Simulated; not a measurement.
# Charge state +1 of P_O in SnO2 (P4_2/mnm), part 2 of 2

One charge state (+1) of a substitutional impurity in SnO2 (P4_2/mnm), run in a cell of 72 host atoms with 1 O taken out and 1 P put in.

Plane-wave PAW DFT, r2SCAN; relaxation and single points of a defect supercell at fixed charge in a uniform background.

So far. Step 2 (Relaxation, r2SCAN): Among the atoms that came to bonding distance: O9–P28 1.70 Å (from 3.45).

## Step 3: Single point

Level of this step: plane-wave PAW DFT, r2SCAN; single point of a charged defect supercell on the structure relaxed with r2SCAN; PAW set soft_1.

The relaxed structure is kept and the sampling changed to a 2×2×2 shifted mesh. This run also reports how far each state near the gap is spread.

The sampling is now a 2×2×2 shifted mesh.

The input, qp1.point/input.yaml:

```yaml
crystal:
  checkpoint: "../qp1.relax.run"
  host: checkpoint
total_charge: 1
basis:
  ecutwfc: 500
  xc_grid: 2
hamiltonian:
  xc: r2scan
  pseudopotentials: { kind: paw, paw: { folder: soft_1 } }
kpoints:
  mp_grid: { grid: [2, 2, 2], shift: [0.5, 0.5, 0.5] }
scf:
  occupations: { method: fermi_dirac, width: 0.01 }
  max_iter: 60
output:
  forces: true
  eigenvalues: true
  charged_corrections:
    epsilon: [4.6, 4.6, 4.91]
    static_epsilon: [13.48, 13.48, 10.42]
    defect_position: [0.402971, 0.597029, 0.5]
  eigenstates: { localisation: true }
  populations: true
  band_densities: [{ bands: [v1, v1] }, { bands: [c1, c1] }]
  write_density: true
  write_potential: true
  volumetric_format: npy
  elf: true
checkpoint:
  read: "../qp1.relax.run"
  write: "../qp1.point.run"
  compress: false
  write_wavefunctions: false
  write_every: 100000
```

Launch:

```bash
dft run input.yaml --threads 4 --pin off --max-ram 15073MiB --backend cpu --events-out ev --progress --plain --runs-dir out
```

Numbers of over 12 decimals in the logs are rounded to 6 here.

The program printed:

```text
[...]
crystal.checkpoint: the structure is that of <dir>, a `relax` run, at its step 17: its result, under r2scan at a charge of 1 e; 72 atoms read, 0 with a starting moment; crystal.structure_sha256 for this input is
[...]
Crystal: 72 atoms, lattice volume = 869.415 Å³
Basis set: ecut = 500 eV, 22119 PW (Γ), exchange–correlation on 144×144×144 points (8 copies of the dense FFT grid, shifted against one another)
Bands: 383, of which v1, the nominal top of the filled ones, is band 311 counted from 1 (310 counted from 0)
Symmetry: 1 space group operations
[...]
k-points: 4 of 8 (time reversal used)
[...]
SCF iter   5: F=-172428.083160 eV  HF=-172428.083160 eV  |F-HF|=3.59e-8  |Δ(HF+E_count)|=   6.53e-8  Δρ=3.67e-6  dr2=9.30e-8  dr2_τ=1.05e-8  ethr=1.61e-11  ⟨swp⟩=14.5  Hψ=11314  notcnv=0
SCF 1 converged in 5 iterations: F = -172428.083160 eV  dr2 = 9.30e-8
[...]
SCF converged after 5 iterations
Free energy (F): -172428.083160 eV
[...]
Internal energy: -172428.083160 eV  (E = F + TS)
E sigma→0 (E₀):  -172428.083160 eV
Fermi energy:    10.898799 eV
[...]
--- Forces (eV/Å), atoms counted from 1 ---
  atom   1  Sn    -0.00419079    -0.00040744    -0.01122080
  atom   2  Sn     0.00126271     0.00148094    -0.00288603
  [... 6 atoms left out ...]
  atom   9  O      0.01248399    -0.00353889    -0.00107195
  [... 15 atoms left out ...]
  atom  25  Sn    -0.00902554     0.02026453     0.00153321
  [... 2 atoms left out ...]
  atom  28  P      0.00746106    -0.01856252    -0.00790641
  [... 1 atom left out ...]
  atom  30  O     -0.00440831    -0.00118819     0.00301401
  [... 5 atoms left out ...]
  atom  36  O     -0.00004952    -0.00302157     0.00155662
  [... 8 atoms left out ...]
  atom  45  O     -0.00468839    -0.00021153     0.00300320
  [... 16 atoms left out ...]
  atom  62  Sn    -0.00135692     0.00723336    -0.00359800
  [... 2 atoms left out ...]
  atom  65  O      0.00064872     0.00113320    -0.00142344
  [... 2 atoms left out ...]
  atom  68  Sn     0.00985026    -0.01001884     0.00967697
  [... 2 atoms left out ...]
  atom  71  O     -0.00484385     0.00172870    -0.00424287
  [... 1 atom left out ...]
  max |Σ_I F_I| component: 5.53e-4 eV/Å
[...]
F Makov-Payne    = n/a  (the rows are of the electrons' constant alone; dft place-levels tells what screens the charge)
[...]
--- Band table (eV) ---
[...]
[... further k-points left out ...]
--- Löwdin populations: 72 sites ---
  site symbol       q [e]
     0     Sn     12.1385
     1     Sn     12.1282
  [... 6 atoms left out ...]
     8      O      6.7187
  [... 15 atoms left out ...]
    24     Sn     12.3306
  [... 2 atoms left out ...]
    27      P      4.7252
  [... 1 atom left out ...]
    29      O      6.8578
  [... 5 atoms left out ...]
    35      O      6.8578
  [... 8 atoms left out ...]
    44      O      6.8557
  [... 16 atoms left out ...]
    61     Sn     12.3462
  [... 2 atoms left out ...]
    64      O      6.8544
  [... 2 atoms left out ...]
    67     Sn     12.3466
  [... 2 atoms left out ...]
    70      O      6.8543
  [... 1 atom left out ...]
  spilling = 0.005141 (of n_electrons = 622.000000)
--- Band densities, each state counted as filled ---
  window                                       electrons  max residual (eV)  cut levels
  bands: [v1, v1]                               2.000000             1.4e-9           0
  bands: [c1, c1]                               2.000000             3.8e-4           0
```

Run time: 1.8 min. Hardware: 4 threads of Intel Xeon Platinum 8559C (Emerald Rapids), shared host; peak memory 7.3 GiB.

Under r2SCAN at a 2×2×2 shifted mesh the largest force component on this structure is 0.02 eV/Å.

States next to the filling edge at the first k-point, on the run's own zero (eigenstates.tsv). The participation number counts the atoms that a state is spread over, of 72; bands count from 0.

```tsv
spin	band	energy (eV)	occupation	participation	largest share on	share
both	305	8.555	2.00	28.6	O34	0.09
both	306	8.587	2.00	29.5	O16	0.07
both	307	8.701	2.00	36.8	O24	0.05
both	308	8.883	2.00	36.6	O24	0.05
both	309	9.690	2.00	8.8	P28	0.27
both	310	9.890	2.00	6.6	P28	0.35
both	311	11.897	0.00	60.0	P28	0.04
both	312	12.913	0.00	20.6	P28	0.17
both	313	13.421	0.00	53.8	Sn26	0.05
both	314	13.623	0.00	48.9	Sn26	0.06
both	315	13.748	0.00	40.8	P28	0.09
```

Under r2SCAN at the first k-point of a 2×2×2 shifted mesh, the highest filled state is spread over 7 of 72 atoms, and the lowest empty one, 2.01 eV above it, is spread over 60 of 72 atoms.

Löwdin populations of the atoms near the centre, and their excess over far atoms of the same element, which can also hold differences between inequivalent host sites (the log counts sites from 0):

```tsv
atom	distance from the centre (Å)	electrons	excess
P28	0.91	4.725	-
Sn68	2.17	12.347	0.216
Sn62	2.18	12.346	0.215
Sn25	2.35	12.331	0.200
O9	2.62	6.719	-0.139
O45	2.64	6.856	-0.002
O71	2.88	6.854	-0.003
O65	2.88	6.854	-0.003
```

Smooth density of the highest filled band in the ab plane at fractional z = 0.500, through the centre, with atoms of Sn and O and P within 0.45 Å of it.

Values in units of 1e-2 Å⁻³, 13 rows by 16 columns, each cell a mean:
```
0.0 0.1 0.0 0.0 0.0 0.0 0.0 0.0 0.0 0.0 0.0 0.0 0.0 0.0 0.0 0.0
0.0 0.0 0.0 0.0 0.0 0.0 0.0 0.0 0.0 0.0 0.0 0.0 0.0 0.0 0.0 0.0
0.0 0.0 0.0 0.1 0.0 0.0 0.0 0.0 0.0 0.0 0.0 0.0 0.0 0.0 0.0 0.0
0.0 0.0 0.0 0.0 0.0 0.1 0.0 0.0 0.0 0.0 0.0 0.0 0.0 0.0 0.0 0.0
0.0 0.0 0.0 0.1 0.3 0.5 0.2 0.1 0.0 0.0 0.0 0.0 0.0 0.0 0.0 0.0
0.0 0.0 0.0 0.1 0.7 1.4 1.0 0.2 0.0 0.0 0.0 0.0 0.0 0.0 0.0 0.0
0.0 0.0 1.0 0.5 0.4 1.0 0.7 0.2 0.0 0.0 0.0 0.0 0.0 0.0 0.0 0.0
0.0 0.0 1.5 0.9 0.0 0.1 0.1 0.0 0.0 2.5 1.4 0.0 0.0 0.0 0.0 0.0
0.0 0.0 0.0 0.0 0.0 0.0 0.0 0.0 0.0 0.2 0.1 0.0 0.0 0.0 0.0 0.0
0.0 0.0 0.0 0.0 0.1 0.0 0.0 0.0 0.0 0.0 0.0 0.0 0.0 0.0 0.0 0.0
0.0 0.0 0.0 0.0 0.1 0.0 0.0 0.0 0.0 0.0 0.0 0.0 0.0 0.0 0.0 0.0
0.0 0.0 0.0 0.0 0.0 0.0 0.2 0.0 0.0 0.0 0.0 0.0 0.0 0.0 0.1 0.0
0.0 0.0 0.0 0.0 0.0 0.0 0.1 0.0 0.0 0.0 0.0 0.0 0.0 0.0 0.0 0.0
```
Columns run along a (9.5 Å), rows up along b (9.5 Å). Atoms in or near the plane, at fractional coordinates: Sn at (0.26, 0.23), O at (0.17, 0.45), O at (0.40, 0.08), Sn at (0.24, 0.78), O at (0.09, 0.92), P at (0.32, 0.55), Sn at (0.75, 0.25), O at (0.61, 0.41), O at (0.89, 0.09), Sn at (0.75, 0.75), O at (0.60, 0.90), O at (0.91, 0.59).

Smooth density of the lowest empty band in the ab plane at fractional z = 0.500, through the centre, with atoms of Sn and O and P within 0.45 Å of it.

Ten steps, logarithmic in the rise over the least value, from '0' (-0.004 Å⁻³) to '9' (0.065 Å⁻³), each cell a mean:
```
456644444444444555444444444
478754444444444786444444444
467644555444444677445554444
444445555544444555455655444
444455445544444444555665544
444554345544444445540466544
444555555555444455652466544
444455544555555455666666544
444444555666655545566655665
444444555677655544455545897
454444555576555544444446996
554466567775455444444445554
665799668875444466444444455
665898656765444588544444456
655665455554444577545554556
555444555554444555455555555
555555555554444444555555555
445565434554444445541355544
444555324554444445554555444
444555555444444445555554444
444455555456544444555546764
444444544578644444444447875
444444444567644444444445764
444444444445444444444444444
```
Columns run along a (9.5 Å), rows up along b (9.5 Å). Atoms in or near the plane, at fractional coordinates: Sn at (0.26, 0.23), O at (0.17, 0.45), O at (0.40, 0.08), Sn at (0.24, 0.78), O at (0.09, 0.92), P at (0.32, 0.55), Sn at (0.75, 0.25), O at (0.61, 0.41), O at (0.89, 0.09), Sn at (0.75, 0.75), O at (0.60, 0.90), O at (0.91, 0.59).

ELF in the ab plane at fractional z = 0.500, through the centre, with atoms of Sn and O and P within 0.45 Å of it. It is the smooth field of the valence electrons, not physical close to the nuclei.

Values, 13 rows by 16 columns, each cell a mean:
```
0.64 0.63 0.79 0.40 0.05 0.15 0.26 0.12 0.47 0.70 0.80 0.46 0.03 0.10 0.14 0.12
0.71 0.73 0.64 0.22 0.15 0.10 0.03 0.10 0.71 0.68 0.74 0.39 0.11 0.07 0.03 0.13
0.19 0.32 0.19 0.03 0.04 0.18 0.07 0.03 0.33 0.51 0.33 0.11 0.08 0.16 0.06 0.02
0.04 0.05 0.16 0.13 0.17 0.35 0.18 0.02 0.02 0.05 0.15 0.07 0.03 0.16 0.24 0.22
0.29 0.03 0.07 0.39 0.79 0.81 0.41 0.08 0.02 0.03 0.08 0.14 0.16 0.52 0.74 0.78
0.33 0.08 0.23 0.41 0.41 0.14 0.53 0.36 0.06 0.07 0.06 0.03 0.20 0.79 0.62 0.73
0.11 0.51 0.73 0.71 0.59 0.35 0.75 0.33 0.25 0.63 0.68 0.30 0.05 0.38 0.57 0.42
0.06 0.54 0.71 0.72 0.43 0.22 0.23 0.10 0.62 0.63 0.73 0.55 0.07 0.04 0.04 0.04
0.01 0.14 0.39 0.34 0.16 0.12 0.05 0.04 0.51 0.74 0.60 0.22 0.14 0.14 0.06 0.02
0.01 0.04 0.14 0.10 0.02 0.14 0.09 0.02 0.06 0.15 0.17 0.05 0.01 0.15 0.10 0.04
0.10 0.04 0.12 0.13 0.07 0.22 0.48 0.44 0.09 0.03 0.11 0.14 0.12 0.36 0.64 0.55
0.23 0.03 0.05 0.09 0.22 0.70 0.62 0.78 0.31 0.03 0.04 0.06 0.30 0.78 0.57 0.78
0.17 0.45 0.40 0.09 0.19 0.75 0.74 0.63 0.16 0.26 0.28 0.07 0.21 0.73 0.74 0.47
```
Columns run along a (9.5 Å), rows up along b (9.5 Å). Atoms in or near the plane, at fractional coordinates: Sn at (0.26, 0.23), O at (0.17, 0.45), O at (0.40, 0.08), Sn at (0.24, 0.78), O at (0.09, 0.92), P at (0.32, 0.55), Sn at (0.75, 0.25), O at (0.61, 0.41), O at (0.89, 0.09), Sn at (0.75, 0.75), O at (0.60, 0.90), O at (0.91, 0.59).

From the caveats of place-levels on the r2SCAN run of this state at a 2×2×2 shifted mesh, each cut to its opening words:

- charge +1: it parts from the run at its places by a charge that spreads by about 3.2 Å along one vector (1.6 Å or more is wide), by its potential at epsilon [4.6, 4.6, [...]
- charge +1: its alignment with the host at atomic sites is doubtful: the mean over the far sites moves by -0.0509 eV from their farther parts to their nearer, more than [...]
- charge +1: its displacements don't fall off away from the defect: farther atoms stand 0.051 Å off the host's places

## Step 4: Summary of results

| Item | Value |
| --- | --- |
| charge | +1 |
| total moment | none, the run has no spin polarisation |
| energy gained in the first finished relaxation of this state as set up | 7.48 eV, from the randomly displaced start |
| largest displacement from the ideal sites | 0.91 Å |
| neighbours of P28 | O 1.70, Sn 2.35, Sn 2.47, Sn 2.47, O 2.76, O 2.76, O 2.79, O 2.79 Å |
| move of P28 off its site | 0.91 Å |
| highest filled state at the first k-point | spread over 7 of 72 atoms |
| lowest empty state at the first k-point | 2.01 eV above it, spread over 60 of 72 atoms |

In words: At charge +1 the cell relaxes by 7.48 eV from its start (a figure that depends in part on that start) in its first finished relaxation; after the last one (r2SCAN) atoms stand up to 0.91 Å from the ideal sites; at the first k-point the highest filled state is spread over 7 of 72 atoms and the lowest empty one lies 2.01 eV above it. place-levels (r2SCAN) holds charge +1 at 0 μB (lowest) and 2 μB (1.21 eV over the lowest), and puts (+1/0) at 1.89 eV above the valence top, with a gap of 1.80 eV. The energy fell by 7.484 eV from the randomly displaced start; against the sites as typed, P28 ends farthest off, by 0.91 Å, once the mean shift is taken out. P28 ends 0.91 Å from where it was put, so the defect's name tells the start alone. Against a neutral run at the same places, place-levels reads the difference in charge as wide (3.17 Å where it is widest against the cell, wide from 1.65 Å); the carrier so read can be that of either run. Limits: r2SCAN makes the gap too small and tends to spread out bound carriers; spin–orbit coupling, which can matter with heavy atoms, is left out.

[Logs are printed without paths, hosts, clocks, repeated set-up lines and the standing remarks that a program may print on its own settings, such as how far it seeks lower states.]

[Hosts, paths, dates, database ids (printed as entryN), source tags and the programs' standing remarks are cut or masked in the printed files.]

[A defect's name tells the site on which it was built; relaxed atoms can leave that site.]

[For some hosts the program warned that the k-mesh of the response run may be too coarse for force constants and the static dielectric constant; such warnings are not shown here.]
